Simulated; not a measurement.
# V_Ga in GaN (P6_3mc), charge +1, part 2 of 2

Aim: the structure, spin and electronic states of V_Ga in GaN (P6_3mc) with charge +1. The model is a cell of 72 host atoms with 1 Ga taken out.

Plane-wave PAW DFT, r2SCAN and HSE06; relaxation and single points of a defect supercell at fixed charge in a uniform background.

So far: The starting structure; Geometry, r2SCAN.

**3. Single point on the relaxed structure**

Level of this step: plane-wave PAW DFT, r2SCAN; single point of a supercell at fixed charge in a uniform background; PAW set soft_1.

Defect states can disperse in a cell of this size, so the energy is taken again at a 2×2×2 shifted mesh, on the relaxed structure. This run also reports how far each state near the gap is spread, and the spin density at the nuclei.

The sampling is now a 2×2×2 shifted mesh.

qp1_M2.semi/input.yaml reads:

```yaml
crystal:
  checkpoint: "../qp1_M2.relax.run"
  host: checkpoint
total_charge: 1
basis:
  ecutwfc: 500
  xc_grid: 2
hamiltonian:
  xc: r2scan
  pseudopotentials: { kind: paw, paw: { folder: soft_1 } }
kpoints:
  mp_grid: { grid: [2, 2, 2], shift: [0.5, 0.5, 0.5] }
magnetization:
  spin_polarized: true
  initial_magnetization: 2
  spin_locking: { lock_magnetization: hard }
scf:
  occupations: { method: fermi_dirac, width: 0.01 }
  max_iter: 80
output:
  forces: true
  charged_corrections:
    epsilon: [5.83, 5.83, 6.02]
    static_epsilon: [10.1, 10.1, 11.19]
    defect_position: [0.444444, 0.555556, 0.499553]
  eigenvalues: true
  eigenstates: { localisation: true }
  efg: {}
checkpoint:
  read: "../qp1_M2.relax.run"
  write: "../qp1_M2.semi.run"
  compress: false
  write_wavefunctions: false
  write_every: 100000
```

On the command line:

```
dft run input.yaml --threads 32 --pin off --max-ram 84787MiB --backend cuda --events-out ev --progress --plain --runs-dir out --max-vram 78GiB
```

Numbers of over 12 decimals in the logs are rounded to 6 here.

The program printed:

```text
[...]
crystal.checkpoint: the structure is that of <dir>, a `relax` run, at its step 5: its result, under r2scan at a charge of 1 e; 71 atoms read, 0 with a starting moment; crystal.structure_sha256 for this input is
[...]
device memory: the entry about to start is reckoned to put 24.9 GiB on a device that reports 172.0 GiB free (of which the cap on the GPU budget leaves the run 78.0 GiB)
GPU FFT provider: cuFFT
GPU libraries: cuBLAS 13.8.1, cuFFT 12.4.0, cuSOLVER 12.3.2
GPU matrix products: emulated (plane waves: as basis.precision tells), large ones in fixed point in workspaces of 1.00 GiB
Crystal: 71 atoms, lattice volume = 818.845 Å³
Basis set: ecut = 500 eV, 20899 PW (Γ), exchange–correlation on 144×144×160 points (8 copies of the dense FFT grid, shifted against one another)
Bands: 389, of which v1, the nominal top of the filled ones, is band 317 counted from 1 (316 counted from 0)
Symmetry: 1 space group operations
[...]
k-points: 4 of 8 (time reversal used)
[...]
Stability of the state it starts from, as read at its close in the collinear treatment: not read, because the mixer in use, unlike msr1, does not test its closes by its own steps (another_mixer); its run was given moments
Starting moments: Σ|m| = 2 μB on 71 of 71 sites; this step starts from the density that it was given
[...]
GPU buffer pool allocated for 414720 grid points (all kernels)
GPU transforms: local potential: pruned to the plane-wave sphere, on 72×72×75; band sums: pruned to the plane-wave sphere, on 72×72×80
[...]
SCF iter  10: F=-146561.687411 eV  HF=-146561.687411 eV  |Δ(HF+E_count)|=   3.73e-8  Δρ=1.90e-6 (↑1.90e-6 ↓1.88e-6)  dr2=8.66e-8  dr2_τ=5.62e-10  dr2_m=3.19e-10  M=2.000 μB ∫|m|=4.223 μB  Hψ=8665
SCF 1 converged in 10 iterations: F = -146561.687411 eV  dr2 = 8.66e-8
[...]
this state was not tested for a lower state beside it, because the mixer in use, unlike msr1, does not test its closes by its own steps (another_mixer; see scf.mixing.algorithm and scf.lower_state_search)
SCF converged after 10 iterations
Magnetization: 2.0000 μB (318.0000 up, 316.0000 down)
Absolute magnetization: 4.2320 μB (∫|ρ↑−ρ↓|, with the PAW one-centre terms)
[...]
Per-site moments (μB) at R_I (Å): [(0.000159221, 0.800650), (-0.000542184, 0.793940), (0.00013617, 0.794828), [... 6 left out ...]
Free energy (F): -146561.687411 eV
[...]
Internal energy: -146561.687411 eV  (E = F + TS)
E sigma→0 (E₀):  -146561.687411 eV
Fermi energy:    9.285955 (↑ 9.468921, ↓ 9.285609) eV
[...]
--- Forces (eV/Å), atoms counted from 1 ---
  atom   1  Ga    -0.00439807    -0.00098885     0.00276279
  atom   2  Ga     0.08270298     0.06277308     0.02891676
  [... 4 atoms left out ...]
  [... 65 more lines of this table ...]
  max |Σ_I F_I| component: 1.21e-2 eV/Å
--- PAW observables at the nuclei: V_zz in 10²¹ V/m², potentials from the cell's mean, atoms counted from 1 ---
  [... 2 lines on atoms farther from the defect left out ...]
  atom   2  Ga V_zz =    +2.752388   η = 0.2638   by run symmetry: allowed
            electrostatic potential = -4134.828356 V   contact ρ = 191344.982690 e/Å³   contact ρ_s (e/Å³): all electrons -0.754980, valence -0.738137
  [...]
F Makov-Payne    = n/a  (the rows are of the electrons' constant alone; dft place-levels tells what screens the charge)
[...]
--- Band table (eV; the first three rows and the last of 8) ---
[...]
```

Elapsed: 8.2 s, on 1 × NVIDIA GB200 with 32 threads of Arm Neoverse V2, shared host; peak memory 2.5 GiB; 2 min of CPU time.

Reading the cycles: dr2 is the Hartree energy of the density residual (eV), the measure of convergence; HF is the Harris–Foulkes estimate of the energy, which meets the free energy F at convergence.

Under r2SCAN at a 2×2×2 shifted mesh the largest force component on this structure is 0.10 eV/Å.

States next to the filling edge at the first k-point, on the run's own zero (eigenstates.tsv). The participation number counts the atoms that a state is spread over, of 71; bands count from 0.

```
spin  band  energy (eV)  occupation  participation  largest share on  share
down   310        8.435        1.00           42.6                N4   0.05
down   311        8.508        1.00           40.8               N38   0.05
down   312        8.543        1.00           44.8               N54   0.04
down   313        8.579        1.00           40.1               N27   0.04
down   314        8.764        1.00           44.8                N7   0.04
down   315        8.823        1.00           43.0               N70   0.04
down   316        9.568        0.00            6.5               N11   0.26
down   317       10.186        0.00            4.8               N39   0.39
down   318       10.412        0.00            5.0               N34   0.33
down   319       13.112        0.00           67.9               N24   0.02
down   320       13.859        0.00           60.2               N32   0.03
  up   312        8.453        1.00           40.9               N67   0.05
  up   313        8.485        1.00           41.3               N38   0.06
  up   314        8.523        1.00           46.7               N35   0.03
  up   315        8.552        1.00           40.0               N62   0.05
  up   316        8.750        1.00           44.2               N20   0.04
  up   317        8.816        1.00           43.0               N70   0.04
  up   318        9.956        0.00            2.1               N42   0.68
  up   319       13.067        0.00           68.1               N24   0.02
  up   320       13.830        0.00           59.6               N32   0.03
  up   321       13.892        0.00           57.8               N35   0.03
  up   322       14.188        0.00           62.0              Ga52   0.03
```

Under r2SCAN at the first k-point of a 2×2×2 shifted mesh, the highest filled state is spin down, spread over 43 of 71 atoms, and the lowest empty one, 0.75 eV above it, is spin down, spread over 6 of 71 atoms.

The largest moments in the atoms' spheres: N11 0.61, N39 0.61, N34 0.61, N42 -0.58, N58 0.08, N46 0.04 μB.

**4. Relaxing the atoms, HSE06**

A change of functional changes the forces, most of all where a carrier localises, so the structure is relaxed again under HSE06.

The sampling is now one point at (¼, ¼, ¼).

qp1_M2.hrelax/input.yaml reads:

```yaml
crystal:
  checkpoint: "../qp1_M2.relax.run"
  host: checkpoint
total_charge: 1
basis:
  ecutwfc: 420
  xc_grid: 2
hamiltonian:
  xc: hse06
  pseudopotentials: { kind: paw, paw: { folder: soft_1 } }
kpoints:
  mp_grid: { grid: [1, 1, 1], shift: [0.25, 0.25, 0.25] }
magnetization:
  spin_polarized: true
  initial_magnetization: 2
  spin_locking: { lock_magnetization: hard }
scf:
  occupations: { method: fixed }
  max_iter: 80
output:
  forces: true
  charged_corrections:
    epsilon: [5.83, 5.83, 6.02]
    static_epsilon: [10.1, 10.1, 11.19]
    defect_position: [0.444444, 0.555556, 0.499553]
relax:
  f_tol: 0.03
  max_steps: 40
  escape_saddle: false
checkpoint:
  write: "../qp1_M2.hrelax.run"
  compress: false
  write_wavefunctions: true
  write_every: 100000
```

The program printed:

```text
[...]
Warning: kpoints.mp_grid.shift: disabling space-group detection — at a shift other than 0 and half a step a hybrid functional's run that is held to the crystal's symmetry can end above its lowest state, and by default nothing tells of it, so the full k-mesh [...]
[...]
exact exchange: scf.exx.singularity resolves to wigner_seitz, which cuts the screened interaction at the faces of the exchange supercell's Wigner-Seitz cell, so that each pair interacts once, at the shortest of its separations (the periodic images that this [...]
[...]
davidson cushion auto → on  (no smearing: the cushion is to keep the highest requested band from converging to the state above it; pin scf.eigensolver.cushion to override)
[...]
Crystal: 71 atoms, lattice volume = 818.845 Å³
Basis set: ecut = 420 eV, 15995 PW (Γ), exchange–correlation on 128×128×144 points (8 copies of the dense FFT grid, shifted against one another)
[...]
Free energy (F): -146282.454623 eV
Frozen-core exchange: fock
[...]
Internal energy: -146282.454623 eV  (E = F + TS)
E sigma→0 (E₀):  -146282.454623 eV
Fermi energy:    8.218120 (↑ 8.207326, ↓ 8.218120) eV
[...]
--- Forces (eV/Å), atoms counted from 1 ---
  atom   1  Ga    -0.00125249     0.00025384     0.00015215
  atom   2  Ga    -0.00073198    -0.00142351    -0.00226621
  [... 4 atoms left out ...]
  [... 65 more lines of this table ...]
  max |Σ_I F_I| component: 4.96e-4 eV/Å
[...]
--- Band table (eV) ---
[...]
guard bands above this table: 36 of the run's 389 bands. The solve was not asked for them (output.publish_guard_bands: true or output.eigenvalues: true publishes all)
--- Relaxed structure (3 steps of the walk, 3 accepted, 0 SCFs on fresh bases) ---
  F+E_penalty+E_count = -146282.45462291 eV   max|allowed force component| = 8.637e-3 eV/Å
  atoms:
    - { symbol: Ga, position: [0.223662, 0.111282, 0.248660], spin: 0.0 }
    - { symbol: Ga, position: [0.110523, 0.217167, 0.501743], spin: 0.0 }
    [... 4 atoms left out ...]
  [... 65 more lines of this table ...]
[key lines of the parts left out:]
Magnetization: 2.0000 μB (318.0000 up, 316.0000 down)
```

Run time: 26 s. Hardware: 1 × NVIDIA GB200 with 32 threads; peak memory 2.7 GiB; 2.2 min of CPU time.

Step by step:

```
step  energy less that of the first step (eV)  largest force component (eV/Å)
   1                                   0.0000                          0.2075
   2                                  -0.0078                          0.0767
   3                                  -0.0091                          0.0086
```

The atoms that moved most (Å):

```
atom      dx      dy      dz  length
 N39   0.000   0.000   0.013   0.013
Ga33   0.001  -0.001  -0.011   0.011
Ga40  -0.001   0.002  -0.011   0.011
 Ga9  -0.003  -0.001  -0.010   0.011
Ga36   0.006  -0.004   0.008   0.011
Ga13  -0.006  -0.003   0.008   0.010
Ga44   0.000   0.007   0.007   0.010
 N42   0.001   0.006  -0.004   0.008
```

The largest force component ends at 0.0086 eV/Å, within the tolerance of 0.03 eV/Å. The energy fell by 0.01 eV.

The atoms nearest to the centre after the run:

```csv
atom,distance (Å)
N11,2.189
N34,2.193
N42,2.194
N39,2.204
Ga10,3.207
Ga13,3.210
Ga2,3.211
Ga26,3.213
Ga41,3.214
Ga9,3.221
Ga36,3.223
Ga44,3.223
Ga57,3.224
Ga65,3.226
Ga40,3.227
N35,3.230
```

**5. Single point**

This run also reports how far each state near the gap is spread, and the spin density at the nuclei.

qp1_M2.hyb/input.yaml reads:

```yaml
crystal:
  checkpoint: "../qp1_M2.hrelax.run"
  host: checkpoint
total_charge: 1
basis:
  ecutwfc: 420
  xc_grid: 2
hamiltonian:
  xc: hse06
  pseudopotentials: { kind: paw, paw: { folder: soft_1 } }
kpoints:
  mp_grid: { grid: [1, 1, 1], shift: [0.25, 0.25, 0.25] }
magnetization:
  spin_polarized: true
  initial_magnetization: 2
  spin_locking: { lock_magnetization: hard }
scf:
  occupations: { method: fermi_dirac, width: 0.01 }
  max_iter: 80
output:
  forces: true
  charged_corrections:
    epsilon: [5.83, 5.83, 6.02]
    static_epsilon: [10.1, 10.1, 11.19]
    defect_position: [0.444444, 0.555556, 0.499553]
  eigenvalues: true
  eigenstates: { localisation: true }
  efg: {}
checkpoint:
  read: "../qp1_M2.hrelax.run"
  write: "../qp1_M2.hyb.run"
  compress: false
  write_wavefunctions: false
  write_every: 100000
```

The program printed:

```text
[...]
Warning: checkpoint.read: spin seed differs: saved <digest>, current <digest>; [...]
Warning: checkpoint.read: where the exact-exchange loop starts from the saved orbitals it accepts no state on its first cycle, because this run fills its levels by another recipe than the state's run did (scf.occupations, or the total moment that [...]
[...]
Crystal: 71 atoms, lattice volume = 818.845 Å³
Basis set: ecut = 420 eV, 15995 PW (Γ), exchange–correlation on 128×128×144 points (8 copies of the dense FFT grid, shifted against one another)
Bands: 389, of which v1, the nominal top of the filled ones, is band 317 counted from 1 (316 counted from 0)
Symmetry: 1 space group operations
k-points: 1
[...]
SCF 1 converged in 6 iterations: F = -146282.454623 eV  dr2 = 6.30e-8
[...]
hybrid outer 1: dexx = +1.335e-8 eV, tail = 1.94e-7 eV
[...]
Magnetization: 2.0000 μB (318.0000 up, 316.0000 down)
Absolute magnetization: 4.3165 μB (∫|ρ↑−ρ↓|, with the PAW one-centre terms)
[...]
Per-site moments (μB) at R_I (Å): [(6.84359932082098e-5, 0.800384), (-0.000841227, 0.794600), (0.000796904, 0.794238), [... 6 left out ...]
Free energy (F): -146282.454623 eV
Frozen-core exchange: fock
[...]
Internal energy: -146282.454623 eV  (E = F + TS)
E sigma→0 (E₀):  -146282.454623 eV
Fermi energy:    9.096778 (↑ 9.344716, ↓ 9.095341) eV
[...]
--- Forces (eV/Å), atoms counted from 1 ---
  atom   1  Ga    -0.00128982     0.00038867     0.00014179
  atom   2  Ga    -0.00068894    -0.00164006    -0.00218914
  [... 4 atoms left out ...]
  [... 65 more lines of this table ...]
  max |Σ_I F_I| component: 4.37e-6 eV/Å
[...]
atom   2  Ga V_zz =    +2.833994   η = 0.3015   by run symmetry: not_imposed
[...]
--- Band table (eV) ---
[...]
```

Run time: 17 s. Hardware: 1 × NVIDIA GB200 with 32 threads; peak memory 2.9 GiB; 2.9 min of CPU time.

Under HSE06 at one point at (¼, ¼, ¼), the highest filled state is spin down, spread over 43 of 71 atoms, and the lowest empty one, 1.75 eV above it, is spin down, spread over 6 of 71 atoms.

The largest moments in the atoms' spheres: N11 0.64, N34 0.63, N39 0.63, N42 -0.62, N58 0.07, N46 0.04 μB.

From the caveats of place-levels on the HSE06 run of this state at one point at (¼, ¼, ¼), each cut to its opening words:

- charge +1 (2 μB): how wide its charge is, is not read beside other atoms or cores, and a band state would take no correction
- charge +1 (2 μB): flagged: stability check not made

**6. Results**

| Property | Result |
| --- | --- |
| charge | +1 |
| total moment | 2.00 μB, locked in the input |
| energy gained in the first finished relaxation of this state as set up | 2.15 eV, from the randomly displaced start |
| largest displacement from the ideal sites (HSE06) | 0.25 Å, counted against the far atoms |
| atoms nearest to the centre (HSE06) | N 2.19, N 2.19, N 2.19, N 2.20, Ga 3.21, Ga 3.21, Ga 3.21, Ga 3.21, Ga 3.21, Ga 3.22, Ga 3.22, Ga 3.22, Ga 3.22, Ga 3.23 Å |
| correction by place-levels, image charge and alignment (HSE06) | -0.12 eV |
| highest filled state at the first k-point (r2SCAN, 2×2×2 shifted mesh) | spin down, spread over 43 of 71 atoms |
| lowest empty state at the first k-point (r2SCAN, 2×2×2 shifted mesh) | 0.75 eV above it, spin down, spread over 6 of 71 atoms |
| largest moment in an atom's sphere (r2SCAN, 2×2×2 shifted mesh) | 0.61 μB on N11, 2.2 Å from the centre; 3 others come within a tenth of that |
| highest filled state at the first k-point (HSE06, one point at (¼, ¼, ¼)) | spin down, spread over 43 of 71 atoms |
| lowest empty state at the first k-point (HSE06, one point at (¼, ¼, ¼)) | 1.75 eV above it, spin down, spread over 6 of 71 atoms |
| largest moment in an atom's sphere (HSE06, one point at (¼, ¼, ¼)) | 0.64 μB on N11, 2.2 Å from the centre; 3 others come within a tenth of that |

**Reading.** At charge +1 the cell relaxes by 2.15 eV from its start (a figure that depends in part on that start) in its first finished relaxation; after the last one (HSE06) atoms stand up to 0.25 Å from the ideal sites; at the first k-point (r2SCAN, 2×2×2 shifted mesh) the highest filled state is spread over 43 of 71 atoms and the lowest empty one lies 0.75 eV above it. place-levels (HSE06) holds charge +1 at 2 μB (lowest), 4 μB (0.04 eV over the lowest) and 0 μB (2.14 eV over the lowest), and puts (+1/0) at 0.64 eV above the valence top, with a gap of 3.20 eV. The energy fell by 2.150 eV from the randomly displaced start; against the sites as typed, N11 ends farthest off, by 0.25 Å, once the mean shift is taken out. Under HSE06, first to last step the energy falls by 0.009 eV; the largest move, 0.013 Å, is that of N39. Keep in mind (HSE06 results): one k-point off the zone centre stands for the whole zone.

[Logs are printed without paths, hosts, clocks, repeated set-up lines and the standing remarks that a program may print on its own settings, such as how far it seeks lower states.]

[Hosts, paths, dates, database ids (printed as entryN), source tags and the programs' standing remarks are cut or masked in the printed files.]

[A defect's name tells the site on which it was built; relaxed atoms can leave that site.]

[For some hosts the program warned that the k-mesh of the response run may be too coarse for force constants and the static dielectric constant; such warnings are not shown here.]
